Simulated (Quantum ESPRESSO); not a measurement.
# IrO2: valence-band photoemission, part 2 of 3

What would valence photoemission of IrO2 look like, and what sets its shape?

What experiments report for this system:
- Spin–orbit splitting, Ir 4f core level splitting (4f5/2 - 4f7/2), approximate: 3 eV (XPS, monochromatic Al K-alpha; sintered polycrystalline pellet, fractured in vacuum; core-level 4f splitting from peak positions, not a valence band splitting). “Anomalies in the electronic structure of a 5d transition metal oxide, IrO2”, 2021, arxiv:2109.12330.
- Band energy, d-band center of the valence band photoemission spectrum relative to the Fermi level: -2.78 eV (valence band photoemission, background-corrected; rutile Ir oxide reference; Centroid computed from the measured valence band spectrum; occupied states only, includes O 2p contribution, depends on background and integration range). “Sub-10-nm-sized Au@AuxIr1−x metal-core/alloy-shell nanoparticles as highly durable catalysts for acidic water splitting”, 2024, pmc:10914371.

Quantum ESPRESSO 7.5; DFT, PBE, plane waves, ultrasoft GBRV pseudopotentials, scalar-relativistic (the session's first sound run).

So far. Step 6 (With spin–orbit coupling: self-consistent run): The run ends at a pressure of 5.74 GPa, with forces up to 0.039 eV/Å. Step 8 (With a Hubbard U: self-consistent run): The run ends at a pressure of 6.37 GPa, with forces up to 0.062 eV/Å.

## (10) Projected DOS and spectra

projwfc.in

```
&projwfc
  prefix = 'pes'
  outdir = './tmp'
  filpdos = 'pes'
  ngauss = 0
  degauss = 0.00735
  DeltaE = 0.05
  Emin = -16.32
  Emax = 25.68
/
```

Launch:

```sh
$ OMP_NUM_THREADS=1 mpirun -n 4 projwfc.x -nk 4 -in projwfc.in > projwfc.out
```

Run time: 3.7 s. Hardware: 4 MPI ranks of Arm Neoverse V2, shared host.

Numbers from this step:

```yaml
share_of_occupied_states_in_no_projected_shell: 0.0024 of the occupied states in the window
dos_at_the_fermi_level: 2.580 states/eV/cell
```

The DOS has structure finer than the step of the table below, so its rows give means over 1 eV, whole bins alone (the curve runs from -22.5 to 12.0 eV). Peaks (eV: height): total -19.0: 11.4, -7.5: 11.2, -2.1: 8.46, 10.5: 20.4; O 2p -7.5: 6.19, -5.3: 4.35, -2.1: 2.26, 0.3: 1.56; Ir 5d -7.5: 4.56, -5.2: 1.83, -2.1: 5.94, 2.5: 1.77; Ir 6p -19.0: 1.40, 9.3: 1.08, 9.8: 1.69, 11.4: 0.889; Ir 6s -20.0: 0.262, 11.0: 1.10, 11.4: 1.45, 11.8: 1.04.

DOS against E, zero at the Fermi level; means over each step; values in states/eV/cell:

| E (eV) | total | O 2p | Ir 5d | Ir 6p | Ir 6s | O 2s |
| --- | --- | --- | --- | --- | --- | --- |
| -22 | 0 | 0 | 0 | 0 | 0 | 0 |
| -21 | 0.164 | 6.5e-4 | 0.00196 | 0.0217 | 0.0373 | 0.102 |
| -20 | 2.54 | 0.0138 | 0.189 | 0.361 | 0.215 | 1.76 |
| -19 | 5.27 | 0.00748 | 0.465 | 0.624 | 0.0435 | 4.13 |
| -18 | 0.0204 | 1.1e-5 | 2.5e-4 | 0.00327 | 8.6e-6 | 0.0168 |
| -17 | 0 | 0 | 0 | 0 | 0 | 0 |
| -16 | 0 | 0 | 0 | 0 | 0 | 0 |
| -15 | 0 | 0 | 0 | 0 | 0 | 0 |
| -14 | 0 | 0 | 0 | 0 | 0 | 0 |
| -13 | 0 | 0 | 0 | 0 | 0 | 0 |
| -12 | 0 | 0 | 0 | 0 | 0 | 0 |
| -11 | 0 | 0 | 0 | 0 | 0 | 0 |
| -10 | 0.0455 | 0.0265 | 0.0153 | 1.4e-4 | 0.00314 | 3.9e-4 |
| -9 | 1.34 | 0.768 | 0.471 | 0.0208 | 0.0631 | 0.0135 |
| -8 | 5.22 | 2.97 | 1.91 | 0.174 | 0.138 | 0.0231 |
| -7 | 3.16 | 1.85 | 1.10 | 0.0861 | 0.0805 | 0.0340 |
| -6 | 3.25 | 2.07 | 0.924 | 0.100 | 0.0852 | 0.0637 |
| -5 | 5.41 | 3.53 | 1.57 | 0.181 | 0.0552 | 0.0581 |
| -4 | 3.35 | 2.34 | 0.849 | 0.101 | 0.0267 | 0.0249 |
| -3 | 2.61 | 1.65 | 0.884 | 0.0360 | 0.0180 | 0.0171 |
| -2 | 5.81 | 1.71 | 3.91 | 0.0622 | 0.0799 | 0.0289 |
| -1 | 2.40 | 1.01 | 1.32 | 0.0455 | 0.00799 | 0.0101 |
| 0 | 2.85 | 1.34 | 1.42 | 0.0501 | 0.00710 | 0.0121 |
| 1 | 0.567 | 0.259 | 0.285 | 0.00870 | 0.00101 | 0.00601 |
| 2 | 1.51 | 0.229 | 0.973 | 0.0235 | 0.00467 | 0.247 |
| 3 | 2.13 | 0.576 | 1.19 | 0.0506 | 0.0227 | 0.245 |
| 4 | 2.81 | 1.11 | 1.45 | 0.0581 | 0.0157 | 0.135 |
| 5 | 1.50 | 0.641 | 0.717 | 0.0324 | 0.0384 | 0.0514 |
| 6 | 0.261 | 0.0696 | 0.0580 | 0.0362 | 0.0483 | 0.0458 |
| 7 | 0.362 | 0.0646 | 0.0152 | 0.110 | 0.0797 | 0.0893 |
| 8 | 0.648 | 0.129 | 0.0236 | 0.246 | 0.108 | 0.129 |
| 9 | 1.49 | 0.236 | 0.0299 | 0.762 | 0.182 | 0.212 |
| 10 | 4.99 | 0.266 | 0.0268 | 1.12 | 0.428 | 0.194 |
| 11 | 3.43 | 0.251 | 0.0177 | 0.787 | 0.909 | 0.0793 |

This run's widths, added to any smearing of the DOS itself: Gaussian 0.35 eV, Lorentzian 0.1 eV plus 0.08 an eV of depth. Intensity against binding energy, zero at the Fermi level; values in % of the maximum within 13 eV:

```
binding energy (eV)  21.2 eV  150 eV  900 eV  1486.7 eV  5950 eV
                 -1     1.95    2.16    1.49       1.41     1.38
                  0     26.3    25.8    19.8       19.4     19.1
                  1     43.4    40.1    35.7       35.2     34.9
                  2     99.2    79.2    98.7       98.7     98.7
                  3     49.7    57.0    26.5       25.0     24.4
                  4     61.3    74.3    27.5       25.3     24.5
                  5     83.0    99.2    40.4       37.3     36.4
                  6     57.5    69.7    29.0       26.7     26.2
                  7     54.3    62.3    30.6       28.8     28.6
                  8     64.1    71.4    37.4       35.6     35.5
                  9     25.4    29.4    15.0       14.2     14.1
                 10     7.13    8.97    4.59       4.19     4.10
                 11     2.86    4.41    2.25       1.93     1.80
                 12        -    3.41    1.75       1.39     1.22
                 13        -    3.32    1.71       1.27     1.04
                 14        -    3.83    1.98       1.38     1.06
                 15        -    5.12    2.66       1.77     1.28
                 16        -    8.02    4.18       2.69     1.86
                 17        -    15.5    8.06       5.08     3.42
                 18        -    40.9    21.2       13.2     8.71
                 19        -    97.4    51.0       31.8     21.0
                 20        -    70.8    37.2       23.4     15.9
                 21        -    28.2    14.8       9.24     6.41
                 22        -    11.9    6.22       3.91     2.71
```

Spectra as before, but with a recipe of its own (widths, and in some runs the light), which changes peak heights and what is resolved: Gaussian 0.35 eV, Lorentzian 0.1 eV plus 0.08 times the binding energy, linear light, analyser at 0°, Fermi edge at 300 K; some photon energies differ too.

The two runs compared:

| quantity | this run | base run | difference |
| --- | --- | --- | --- |
| DOS at the Fermi level (states/eV/cell) | 2.5805 | 2.5946 | -0.0141 |

## (11) With a Hubbard U: bands

bands.in

```
&control
  calculation = 'bands'
  prefix = 'pes'
  outdir = './tmp'
  pseudo_dir = './pp'
  verbosity = 'high'
/
&system
  ibrav = 0
  nat = 6
  ntyp = 3
  ecutwfc = 40.0
  ecutrho = 200.0
  occupations = 'smearing'
  nbnd = 44
  smearing = 'fd'
  degauss = 0.00147
  nspin = 2
  starting_magnetization(1) = 0.04
  starting_magnetization(2) = -0.04
/
&electrons
  conv_thr = 3.6e-08
  mixing_beta = 0.3
  electron_maxstep = 120
  diago_full_acc = .true.
/
ATOMIC_SPECIES
Ir 192.2170 ir_pbe_v1.2.uspp.F.UPF
Ir1 192.2170 ir_pbe_v1.2.uspp.F.UPF
O 15.9990 o_pbe_v1.2.uspp.F.UPF
CELL_PARAMETERS angstrom
 4.505100000 0.000000000 0.000000000
 0.000000000 4.505100000 0.000000000
 0.000000000 0.000000000 3.158600000
ATOMIC_POSITIONS crystal
Ir 0.500000000 0.500000000 0.500000000
Ir1 0.000000000 0.000000000 0.000000000
O 0.807700000 0.192300000 0.500000000
O 0.692300000 0.692300000 0.000000000
O 0.192300000 0.807700000 0.500000000
O 0.307700000 0.307700000 0.000000000
K_POINTS crystal
93
 0.00000000 0.00000000 0.00000000 1
 0.00000000 0.05000000 0.00000000 1
 0.00000000 0.10000000 0.00000000 1
 0.00000000 0.15000000 0.00000000 1
 0.00000000 0.20000000 0.00000000 1
 0.00000000 0.25000000 0.00000000 1
 ! [... 85 more points ...]
 0.50000000 0.50000000 0.45000000 1
 0.50000000 0.50000000 0.50000000 1
HUBBARD (ortho-atomic)
U Ir-5d 2
U Ir1-5d 2
```

Launch:

```sh
$ OMP_NUM_THREADS=1 mpirun -n 4 pw.x -nk 4 -in bands.in > bands.out
```

Wall time 48 s (4 MPI ranks).

Electronic bands along the path, in eV, zero at the Fermi level; # counts the bands kept:

```
    point  up #15  up #16  up #17  up #18  down #15  down #16  down #17  down #18
        Γ   -2.59   -2.45   -1.97    1.28     -2.59     -2.45     -1.97      1.28
  halfway   -1.94   -1.73   -1.50    0.80     -1.94     -1.73     -1.50      0.80
        X   -1.38   -1.38   -0.29   -0.29     -1.38     -1.38     -0.29     -0.29
  halfway   -1.91   -1.91    0.04    0.04     -1.91     -1.91      0.04      0.04
        M   -2.62   -2.62    0.27    0.27     -2.62     -2.62      0.27      0.27
  halfway   -1.82   -1.35   -0.79    0.63     -1.82     -1.35     -0.79      0.63
        Γ   -2.59   -2.45   -1.97    1.28     -2.59     -2.45     -1.97      1.28
  halfway   -1.83   -0.67   -0.67    0.69     -1.83     -0.67     -0.67      0.69
        Z   -0.66   -0.66    0.26    0.26     -0.66     -0.66      0.26      0.26
  halfway   -1.45   -1.45    0.47    0.47     -1.45     -1.45      0.47      0.47
        R   -2.23   -2.23    0.59    0.59     -2.23     -2.23      0.59      0.59
  halfway   -2.10   -2.10    0.20    0.20     -2.10     -2.10      0.20      0.20
        A   -1.17   -1.17   -0.54   -0.54     -1.17     -1.17     -0.54     -0.54
  halfway   -2.08   -0.93   -0.36    0.71     -2.08     -0.93     -0.36      0.71
        Z   -0.66   -0.66    0.26    0.26     -0.66     -0.66      0.26      0.26
jump to X   -1.38   -1.38   -0.29   -0.29     -1.38     -1.38     -0.29     -0.29
  halfway   -1.19   -1.19   -0.06   -0.05     -1.19     -1.19     -0.06     -0.05
        R   -2.23   -2.23    0.59    0.59     -2.23     -2.23      0.59      0.59
jump to M   -2.62   -2.62    0.27    0.27     -2.62     -2.62      0.27      0.27
  halfway   -1.27   -1.27   -0.38   -0.38     -1.27     -1.27     -0.38     -0.38
        A   -1.17   -1.17   -0.54   -0.54     -1.17     -1.17     -0.54     -0.54
```

Of the bands kept, 4 cross the Fermi level on this path, both spins counted.

## (12) With LDA: self-consistent run

This step: DFT, LDA, plane waves, ultrasoft GBRV pseudopotentials, scalar-relativistic (Quantum ESPRESSO 7.5).

The run is repeated with LDA on the same cell, to see how much the levels hang on the functional.

scf.in

```
&control
  calculation = 'scf'
  prefix = 'pes'
  outdir = './tmp'
  pseudo_dir = './pp'
  tprnfor = .true.
  tstress = .true.
/
&system
  ibrav = 0
  nat = 6
  ntyp = 3
  ecutwfc = 40.0
  ecutrho = 200.0
  occupations = 'smearing'
  nbnd = 44
  smearing = 'fd'
  degauss = 0.00147
  nspin = 2
  starting_magnetization(1) = 0.04
  starting_magnetization(2) = -0.04
/
&electrons
  conv_thr = 3.6e-08
  mixing_beta = 0.3
  electron_maxstep = 120
/
ATOMIC_SPECIES
Ir 192.2170 ir_lda_v1.2.uspp.F.UPF
Ir1 192.2170 ir_lda_v1.2.uspp.F.UPF
O 15.9990 o_lda_v1.2.uspp.F.UPF
CELL_PARAMETERS angstrom
 4.505100000 0.000000000 0.000000000
 0.000000000 4.505100000 0.000000000
 0.000000000 0.000000000 3.158600000
ATOMIC_POSITIONS crystal
Ir 0.500000000 0.500000000 0.500000000
Ir1 0.000000000 0.000000000 0.000000000
O 0.807700000 0.192300000 0.500000000
O 0.692300000 0.692300000 0.000000000
O 0.192300000 0.807700000 0.500000000
O 0.307700000 0.307700000 0.000000000
K_POINTS automatic
6 6 8 0 0 0
```

Launch:

```sh
$ OMP_NUM_THREADS=1 mpirun -n 4 pw.x -nk 4 -in scf.in > scf.out
```

Run time: 45 s. Hardware: 4 MPI ranks.

This step gave:

```
free energy  : -6703.8049 eV
Fermi energy : 13.65 eV
pressure     : -10.34 GPa
```

The run ends at a pressure of -10.34 GPa, with forces up to 0.18 eV/Å.

## (13) With LDA: levels for the DOS

nscf.in

```
&control
  calculation = 'nscf'
  prefix = 'pes'
  outdir = './tmp'
  pseudo_dir = './pp'
  verbosity = 'high'
/
&system
  ibrav = 0
  nat = 6
  ntyp = 3
  ecutwfc = 40.0
  ecutrho = 200.0
  occupations = 'smearing'
  nbnd = 44
  smearing = 'fd'
  degauss = 0.00147
  nspin = 2
  starting_magnetization(1) = 0.04
  starting_magnetization(2) = -0.04
/
&electrons
  conv_thr = 3.6e-08
  mixing_beta = 0.3
  electron_maxstep = 120
  diago_full_acc = .true.
/
ATOMIC_SPECIES
Ir 192.2170 ir_lda_v1.2.uspp.F.UPF
Ir1 192.2170 ir_lda_v1.2.uspp.F.UPF
O 15.9990 o_lda_v1.2.uspp.F.UPF
CELL_PARAMETERS angstrom
 4.505100000 0.000000000 0.000000000
 0.000000000 4.505100000 0.000000000
 0.000000000 0.000000000 3.158600000
ATOMIC_POSITIONS crystal
Ir 0.500000000 0.500000000 0.500000000
Ir1 0.000000000 0.000000000 0.000000000
O 0.807700000 0.192300000 0.500000000
O 0.692300000 0.692300000 0.000000000
O 0.192300000 0.807700000 0.500000000
O 0.307700000 0.307700000 0.000000000
K_POINTS automatic
8 8 12 0 0 0
```

Launch:

```sh
$ OMP_NUM_THREADS=1 mpirun -n 4 pw.x -nk 4 -in nscf.in > nscf.out
```

Run time: 76 s. Hardware: 4 MPI ranks; 5 min of CPU time.

This step gave:

```yaml
fermi_energy: 13.68 eV
```

## (14) Projected DOS and spectra

projwfc.in is that of step 10.

Launch:

```sh
$ OMP_NUM_THREADS=1 mpirun -n 4 projwfc.x -nk 4 -in projwfc.in > projwfc.out
```

Run time: 3.7 s. Hardware: 4 MPI ranks.

Numbers from this step:

- share of occupied states in no projected shell: 0.0022 of the occupied states in the window
- DOS at the Fermi level: 2.569 states/eV/cell

This run's widths, added to any smearing of the DOS itself: Gaussian 0.15 eV, Lorentzian 0.05 eV. The intensity by binding energy, zero at the Fermi level; values in % of the maximum within 13 eV:

```
binding energy (eV)  21.2 eV  100 eV  900 eV  1486.7 eV  9251.7 eV
                 -1    0.254   0.211   0.208      0.203      0.200
                  0     14.8    12.5    11.7       11.4       11.2
                  1     34.2    26.1    29.6       29.1       28.8
                  2     53.5    34.8    52.4       52.2       52.1
                  3     11.3    15.0    3.81       3.09       2.70
                  4     29.7    36.9    12.4       10.8       9.96
                  5     42.0    48.6    20.8       18.8       17.8
                  6     29.5    34.9    15.1       13.4       12.9
                  7     25.2    29.0    13.5       12.2       12.1
                  8     94.4    94.5    60.0       56.9       56.0
                  9     15.8    17.0    9.34       8.69       8.81
                 10     1.19    1.28   0.718      0.669      0.683
                 11    0.155   0.173   0.101     0.0923     0.0902
                 12        -   0.103  0.0626     0.0557     0.0531
                 13        -  0.0762  0.0492     0.0423     0.0389
                 14        -  0.0659  0.0459     0.0377     0.0331
                 15        -  0.0671  0.0509     0.0396     0.0328
                 16        -  0.0843  0.0694     0.0512     0.0397
                 17        -   0.145   0.127     0.0897     0.0651
                 18        -   0.484   0.442      0.300      0.205
                 19        -    79.9    73.9       49.9       32.9
                 20        -    21.6    20.1       13.6       10.6
                 21        -    1.20    1.10      0.736      0.679
                 22        -   0.115   0.104     0.0725     0.0552
```

Spectra as before, but with a recipe of its own (widths, and in some runs the light), which changes peak heights and what is resolved: Gaussian 0.15 eV, Lorentzian 0.05 eV plus 0 times the binding energy, linear light, analyser at 54.7°, Fermi edge at 300 K; some photon energies differ too.

Side by side:

```
                               quantity  this run  base run  difference
DOS at the Fermi level (states/eV/cell)    2.5694    2.5946     -0.0252
```

## (15) With LDA: bands

bands.in, as its differences from that of step 11:

```diff
@@ -28,5 +28,5 @@
 ATOMIC_SPECIES
-Ir 192.2170 ir_pbe_v1.2.uspp.F.UPF
-Ir1 192.2170 ir_pbe_v1.2.uspp.F.UPF
-O 15.9990 o_pbe_v1.2.uspp.F.UPF
+Ir 192.2170 ir_lda_v1.2.uspp.F.UPF
+Ir1 192.2170 ir_lda_v1.2.uspp.F.UPF
+O 15.9990 o_lda_v1.2.uspp.F.UPF
 CELL_PARAMETERS angstrom
@@ -53,4 +53 @@
  0.50000000 0.50000000 0.50000000 1
-HUBBARD (ortho-atomic)
-U Ir-5d 2
-U Ir1-5d 2
```

Launch:

```sh
$ OMP_NUM_THREADS=1 mpirun -n 4 pw.x -nk 4 -in bands.in > bands.out
```

The job ended after 47 s (4 MPI ranks; 3.1 min of CPU time).

The electronic bands at the labelled points (eV, zero at the Fermi level; # counts the bands kept):

| point | up #15 | up #16 | up #17 | up #18 | down #15 | down #16 | down #17 | down #18 |
| --- | --- | --- | --- | --- | --- | --- | --- | --- |
| Γ | -2.34 | -2.26 | -2.20 | 0.80 | -2.34 | -2.26 | -2.20 | 0.80 |
| halfway | -1.70 | -1.62 | -1.45 | 0.79 | -1.70 | -1.62 | -1.45 | 0.79 |
| X | -1.24 | -1.24 | -0.27 | -0.27 | -1.24 | -1.24 | -0.27 | -0.27 |
| halfway | -1.75 | -1.75 | 0.03 | 0.03 | -1.75 | -1.75 | 0.03 | 0.03 |
| M | -2.36 | -2.36 | 0.25 | 0.25 | -2.36 | -2.36 | 0.25 | 0.25 |
| halfway | -1.58 | -1.22 | -0.80 | 0.63 | -1.58 | -1.22 | -0.80 | 0.63 |
| Γ | -2.34 | -2.26 | -2.20 | 0.80 | -2.34 | -2.26 | -2.20 | 0.80 |
| halfway | -1.58 | -0.67 | -0.67 | 0.69 | -1.58 | -0.67 | -0.67 | 0.69 |
| Z | -0.66 | -0.66 | 0.29 | 0.29 | -0.66 | -0.66 | 0.29 | 0.29 |
| halfway | -1.44 | -1.44 | 0.48 | 0.48 | -1.44 | -1.44 | 0.48 | 0.48 |
| R | -1.71 | -1.71 | 0.57 | 0.57 | -1.71 | -1.71 | 0.57 | 0.57 |
| halfway | -1.71 | -1.71 | 0.21 | 0.21 | -1.71 | -1.71 | 0.21 | 0.21 |
| A | -1.20 | -1.20 | -0.47 | -0.47 | -1.20 | -1.20 | -0.47 | -0.47 |
| halfway | -1.72 | -0.93 | -0.36 | 0.73 | -1.72 | -0.93 | -0.36 | 0.73 |
| Z | -0.66 | -0.66 | 0.29 | 0.29 | -0.66 | -0.66 | 0.29 | 0.29 |
| jump to X | -1.24 | -1.24 | -0.27 | -0.27 | -1.24 | -1.24 | -0.27 | -0.27 |
| halfway | -0.98 | -0.98 | -0.03 | -0.02 | -0.98 | -0.98 | -0.03 | -0.02 |
| R | -1.71 | -1.71 | 0.57 | 0.57 | -1.71 | -1.71 | 0.57 | 0.57 |
| jump to M | -2.36 | -2.36 | 0.25 | 0.25 | -2.36 | -2.36 | 0.25 | 0.25 |
| halfway | -1.19 | -1.19 | -0.41 | -0.41 | -1.19 | -1.19 | -0.41 | -0.41 |
| A | -1.20 | -1.20 | -0.47 | -0.47 | -1.20 | -1.20 | -0.47 | -0.47 |

Of the bands kept, 4 cross the Fermi level on this path, both spins counted.

## (16) Another Hubbard U: self-consistent run

This step: DFT, PBE+U, plane waves, ultrasoft GBRV pseudopotentials, scalar-relativistic (Quantum ESPRESSO 7.5).

U isn't known exactly, so another value shows how far the peaks follow it.

scf.in, as its differences from that of step 12:

```diff
@@ -28,5 +28,5 @@
 ATOMIC_SPECIES
-Ir 192.2170 ir_lda_v1.2.uspp.F.UPF
-Ir1 192.2170 ir_lda_v1.2.uspp.F.UPF
-O 15.9990 o_lda_v1.2.uspp.F.UPF
+Ir 192.2170 ir_pbe_v1.2.uspp.F.UPF
+Ir1 192.2170 ir_pbe_v1.2.uspp.F.UPF
+O 15.9990 o_pbe_v1.2.uspp.F.UPF
 CELL_PARAMETERS angstrom
@@ -44 +44,4 @@
 6 6 8 0 0 0
+HUBBARD (ortho-atomic)
+U Ir-5d 0.8
+U Ir1-5d 0.8
```

Launch:

```sh
$ OMP_NUM_THREADS=1 mpirun -n 4 pw.x -nk 4 -in scf.in > scf.out
```

Run time: 67 s. Hardware: 4 MPI ranks; 4.5 min of CPU time.

This step gave:

```yaml
free_energy: -6699.8032 eV
fermi_energy: 13.86 eV
pressure: 5.988 GPa
site_moments: 6.00e-4, -6.00e-4, 1.00e-4, -1.00e-4, 1.00e-4, -1.00e-4 μB
```

The run ends at a pressure of 5.99 GPa, with forces up to 0.077 eV/Å.

## (17) Another Hubbard U: levels for the DOS

nscf.in, as its differences from that of step 13:

```diff
@@ -28,5 +28,5 @@
 ATOMIC_SPECIES
-Ir 192.2170 ir_lda_v1.2.uspp.F.UPF
-Ir1 192.2170 ir_lda_v1.2.uspp.F.UPF
-O 15.9990 o_lda_v1.2.uspp.F.UPF
+Ir 192.2170 ir_pbe_v1.2.uspp.F.UPF
+Ir1 192.2170 ir_pbe_v1.2.uspp.F.UPF
+O 15.9990 o_pbe_v1.2.uspp.F.UPF
 CELL_PARAMETERS angstrom
@@ -44 +44,4 @@
 8 8 12 0 0 0
+HUBBARD (ortho-atomic)
+U Ir-5d 0.8
+U Ir1-5d 0.8
```

Launch:

```sh
$ OMP_NUM_THREADS=1 mpirun -n 4 pw.x -nk 4 -in nscf.in > nscf.out
```

It took 77 s on 4 MPI ranks.

This step gave:

* Fermi energy: 13.89 eV

(Continued in part 3 of 3.)

[Logs are printed without paths, hosts, clocks, repeated set-up lines and the standing remarks that a program may print on its own settings, such as how far it seeks lower states.]

[Hosts, paths, dates, database ids (printed as entryN), source tags and the programs' standing remarks are cut or masked in the printed files.]

[Maps of the electrostatic potential energy from the unnamed code leave out the sawtooth potential of an applied field or a dipole correction, so their vacuum need not be flat; work functions include it.]

[Peak lists hold at most the 14 tallest peaks of each spectrum; further lines can be left out.]
